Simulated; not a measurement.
**ZrO2 (Cubic zirconia): convergence and level of theory in optics**

Aim: to see which settings the spectrum of ZrO2 (Cubic zirconia) depends on, and what each costs. The cell comes from an older database entry, whose edges can differ from later determinations, mostly by under a per cent.

Method: DFT, PBE, plane-wave PAW, default files, scalar-relativistic, independent-particle optical response without local fields.

Report form: the programs' logs are mostly left out.

The database entry behind the starting cell differs from later determinations by our own check (about 0.5 % short), so it need not match the best structure at ambient conditions.

## Step 1: Starting point

Symmetry: Fm-3m, No. 225, cubic system. Conventional cell: a = 5.070 Å, b = 5.070 Å, c = 5.070 Å, α = 90.00°, β = 90.00°, γ = 90.00°. Nearest to Zr lie 8 O at 2.20 Å. Nearest to O lie 4 Zr at 2.20 Å. Farther neighbours and most contacts between anions are not listed.

## Step 2: Spectrum

With the density converged, the vertical transitions are summed over the zone.

The input, input.yaml:

```yaml
crystal:
  lattice:
    - [0.0, 2.535, 2.535]
    - [2.535, 0.0, 2.535]
    - [2.535, 2.535, 0.0]
  atoms:
    - { symbol: Zr, position: [0.0, 0.0, 0.0] }
    - { symbol: O, position: [0.75, 0.75, 0.75] }
    - { symbol: O, position: [0.25, 0.25, 0.25] }
kpoints:
  mp_grid: { grid: [8, 8, 8] }
scf:
  occupations: { method: fixed }
hamiltonian:
  xc: pbe
  pseudopotentials: { kind: paw }
output:
  optics:
    e_range: [0, 22]
    de: 0.05
    sigma: 0.1
    nscf_kmesh: { grid: [12, 12, 12] }
    bands: { spectra_wanted_up_to: 22 }
```

The run is started by

```
dft run input.yaml --threads 4 --pin off --max-ram 8192MiB --backend cpu --events-out ev --progress --plain --runs-dir out
```

Run time: 4.9 s. Hardware: 4 threads of AMD EPYC 9R14 (Zen 4), shared host; peak memory 0.84 GiB; 17 s of CPU time.

This step gave:

- electronic dielectric constant ε∞, mean over x, y and z (by symmetry where fewer were run): 5.901
- absorption onset, first axis (α over 10⁴ cm⁻¹, or the direct gap if that lies higher): 3.854 eV
- main peak of Im epsilon, first axis: 8.655 eV
- centre of weight of the strongest loss peak in the window: 13.51 eV
- least direct gap on the mesh: 3.844 eV
- bands summed: 34
- spectra valid up to: 33.86 eV
- program's estimate of the k-sum error in Im epsilon: 0.92 %
- electrons in the f-sum: 17.49

Table of Im ε, any direction by photon energy; read off at these points:

| photon energy (eV) | Im ε, any direction |
| --- | --- |
| 3.50 | 0 |
| 4.00 | 1.37 |
| 4.50 | 3.57 |
| 5.00 | 3.92 |
| 5.50 | 5.03 |
| 6.00 | 5.08 |
| 6.50 | 5.82 |
| 7.00 | 6.89 |
| 7.50 | 10.3 |
| 8.00 | 12.1 |
| 8.20 | 12.3 |
| 8.50 | 10.9 |
| 8.65 | 12.5 |
| 9.00 | 7.42 |
| 9.50 | 4.89 |
| 10.00 | 4.44 |
| 10.50 | 4.01 |
| 10.60 | 4.50 |
| 11.00 | 3.49 |
| 11.50 | 2.19 |
| 12.00 | 1.58 |
| 12.50 | 1.04 |
| 13.00 | 0.403 |
| 13.50 | 0.300 |
| 14.00 | 0.413 |
| 14.50 | 0.809 |
| 15.00 | 0.785 |
| 15.50 | 0.997 |
| 16.00 | 1.00 |
| 16.50 | 1.15 |
| 17.00 | 0.605 |
| 17.50 | 0.501 |
| 18.00 | 0.518 |
| 18.50 | 0.964 |
| 19.00 | 1.99 |
| 19.50 | 1.86 |
| 20.00 | 2.15 |
| 20.50 | 3.07 |
| 21.00 | 2.54 |
| 21.50 | 2.14 |
| 22.00 | 1.65 |

## Step 3: Sum at the mesh points, 11×11×11

Without k·p interpolation the sum runs over the mesh points alone, as most programs do it; it is cheaper and noisier.

input.yaml: that of step 2 with these lines changed.

```diff
@@ -21,3 +21,4 @@
     sigma: 0.1
-    nscf_kmesh: { grid: [12, 12, 12] }
+    nscf_kmesh: { grid: [11, 11, 11] }
+    kdotp_interpolation: "off"
     bands: { spectra_wanted_up_to: 22 }
```

It took 2.9 s on 4 threads; peak memory 0.41 GiB.

Numbers from this step:

```
centre of weight of the strongest loss peak in the window : 13.57 eV
least direct gap on the mesh                              : 3.928 eV
spectra valid up to                                       : 33.90 eV
```

The sum runs over mesh points 0.20 Å⁻¹ apart with no interpolation, so peaks are partly noise of the mesh and static values carry its error.

The Im ε has structure finer than the step of the table below, so its rows give means over 0.5 eV, whole bins alone (the curve runs from 0 to 22 eV). Peaks (eV: height): base run 8.65: 12.5, 20.50: 3.07; sum at the mesh points, 11×11×11 4.30: 5.01, 5.95: 5.99, 6.30: 10.1, 6.80: 7.02, 8.15: 14.9, 8.65: 12.3, 20.95: 4.83.

The runs together. Table of Im ε by photon energy; means over each step:

| photon energy (eV) | base run | sum at the mesh points, 11×11×11 |
| --- | --- | --- |
| 3.5 | 2.7e-4 | 9.6e-4 |
| 4.0 | 1.41 | 1.30 |
| 4.5 | 3.56 | 3.62 |
| 5.0 | 3.98 | 4.10 |
| 5.5 | 4.80 | 4.78 |
| 6.0 | 5.15 | 4.78 |
| 6.5 | 5.78 | 5.93 |
| 7.0 | 7.18 | 7.42 |
| 7.5 | 10.1 | 10.1 |
| 8.0 | 11.9 | 12.0 |
| 8.5 | 11.7 | 11.4 |
| 9.0 | 7.87 | 7.75 |
| 9.5 | 4.96 | 4.92 |
| 10.0 | 4.33 | 4.58 |
| 10.5 | 3.99 | 3.72 |
| 11.0 | 3.47 | 3.61 |
| 11.5 | 2.19 | 2.15 |
| 12.0 | 1.57 | 1.58 |
| 12.5 | 1.07 | 1.06 |
| 13.0 | 0.431 | 0.455 |
| 13.5 | 0.306 | 0.303 |
| 14.0 | 0.411 | 0.450 |
| 14.5 | 0.735 | 0.657 |
| 15.0 | 0.799 | 0.860 |
| 15.5 | 1.02 | 1.00 |
| 16.0 | 1.11 | 1.11 |
| 16.5 | 1.12 | 1.15 |
| 17.0 | 0.625 | 0.579 |
| 17.5 | 0.501 | 0.520 |
| 18.0 | 0.549 | 0.534 |
| 18.5 | 1.09 | 1.09 |
| 19.0 | 1.91 | 1.86 |
| 19.5 | 1.91 | 1.83 |
| 20.0 | 2.26 | 2.43 |
| 20.5 | 2.93 | 2.48 |
| 21.0 | 2.52 | 3.27 |
| 21.5 | 2.12 | 1.69 |

ε∞ stays at 5.90, the least direct gap goes from 3.84 to 3.93 eV and the centre of weight of the strongest loss peak goes from 13.5 to 13.6 eV, in 59 % of the base run's time.

## Step 4: Norm-conserving files

Norm-conserving potentials need a higher cutoff and treat the core region otherwise than PAW, so they check the potentials.

This step: DFT, PBE, plane waves, norm-conserving files, scalar-relativistic, independent-particle optical response without local fields.

input.yaml, the sections that differ from step 3:

```yaml
hamiltonian:
  xc: pbe
  pseudopotentials: { kind: nc }
output:
  optics:
    e_range: [0, 22]
    de: 0.05
    sigma: 0.1
    nscf_kmesh: { grid: [12, 12, 12] }
    bands: { spectra_wanted_up_to: 22 }
# crystal, kpoints, scf: as in step 3
```

Run time: 9 s. Hardware: 4 threads; peak memory 0.93 GiB; 34 s of CPU time.

This step gave:

| Property | Result |
| --- | --- |
| electronic dielectric constant ε∞, mean over x, y and z (by symmetry where fewer were run) | 5.893 |
| absorption onset, first axis (α over 10⁴ cm⁻¹, or the direct gap if that lies higher) | 3.855 eV |
| main peak of Im epsilon, first axis | 8.654 eV |
| centre of weight of the strongest loss peak in the window | 13.51 eV |
| least direct gap on the mesh | 3.845 eV |
| spectra valid up to | 33.89 eV |
| program's estimate of the k-sum error in Im epsilon | 0.96 % |
| electrons in the f-sum | 17.60 |

The runs together. Im ε against photon energy; read off at these points:

| photon energy (eV) | base run | norm-conserving files |
| --- | --- | --- |
| 3.0 | 0 | 0 |
| 4.0 | 1.37 | 1.36 |
| 5.0 | 3.92 | 3.91 |
| 6.0 | 5.08 | 4.97 |
| 7.0 | 6.89 | 6.88 |
| 8.0 | 12.1 | 12.1 |
| 8.2 | 12.3 | 12.3 |
| 8.6 | 12.1 | 12.1 |
| 9.0 | 7.42 | 7.45 |
| 10.0 | 4.44 | 4.45 |
| 10.6 | 4.50 | 4.51 |
| 11.0 | 3.49 | 3.50 |
| 12.0 | 1.58 | 1.58 |
| 13.0 | 0.403 | 0.403 |
| 14.0 | 0.413 | 0.412 |
| 15.0 | 0.785 | 0.780 |
| 16.0 | 1.00 | 0.994 |
| 17.0 | 0.605 | 0.602 |
| 18.0 | 0.518 | 0.517 |
| 19.0 | 1.99 | 2.00 |
| 20.0 | 2.15 | 2.20 |
| 20.5 | 3.07 | 3.06 |
| 21.0 | 2.54 | 2.52 |
| 22.0 | 1.65 | 1.65 |

ε∞ hardly moves (5.901 to 5.893), the least direct gap hardly moves (3.844 to 3.845 eV), the onset stays at 3.85 eV and the main peak hardly moves (8.655 to 8.654 eV), at 1.9 times the base run's time.

## Step 5: Runs side by side

Times are for 4 threads of AMD EPYC 9R14 (Zen 4), shared host. The series side by side:

| no. | run | least direct gap on the mesh (eV) | centre of weight of the strongest loss peak in the window (eV) | electronic dielectric constant ε∞, mean over x, y and z (by symmetry where fewer were run) | time | memory (GiB) |
| --- | --- | --- | --- | --- | --- | --- |
| 1 | spectrum | 3.844 | 13.51 | 5.901 | 4.9 s | 0.84 |
| 2 | sum at the mesh points, 11×11×11 (k not converged) | 3.928 | 13.57 | 5.901 | 2.9 s | 0.41 |
| 3 | norm-conserving files | 3.845 | 13.51 | 5.893 | 9 s | 0.93 |

## Step 6: Outcome

* electronic dielectric constant ε∞, mean over x, y and z (by symmetry where fewer were run) (independent particles): 5.90
* absorption onset, first axis (α over 10⁴ cm⁻¹, or the direct gap if that lies higher): 3.85 eV
* main peak of Im epsilon, first axis: 8.66 eV
* centre of weight of the strongest loss peak in the window, first axis: 13.5 eV

In words: ε∞ changes by under 1 % in “norm-conserving files” and “sum at the mesh points, 11×11×11”. Absorption passes 10⁴ cm⁻¹ from the direct gap on, 3.84 eV, in the ultraviolet, so the visible is passed. Across the runs of step 5 the least direct gap on the mesh runs from 3.84 eV (spectrum) to 3.93 eV (sum at the mesh points, 11×11×11 (k not converged)), while the wall time spans a factor of 3.2. Excitons and phonon-assisted transitions are missing, and so are local fields; PBE gaps are as a rule too small, which pulls the onset down and ε∞ up. In the base run ε includes the program's bounded estimate of what the bands above those summed add.

[Logs are printed without paths, hosts, clocks, repeated set-up lines and the standing remarks that a program may print on its own settings, such as how far it seeks lower states.]

[Hosts, paths, dates, database ids (printed as entryN), source tags and the programs' standing remarks are cut or masked in the printed files.]
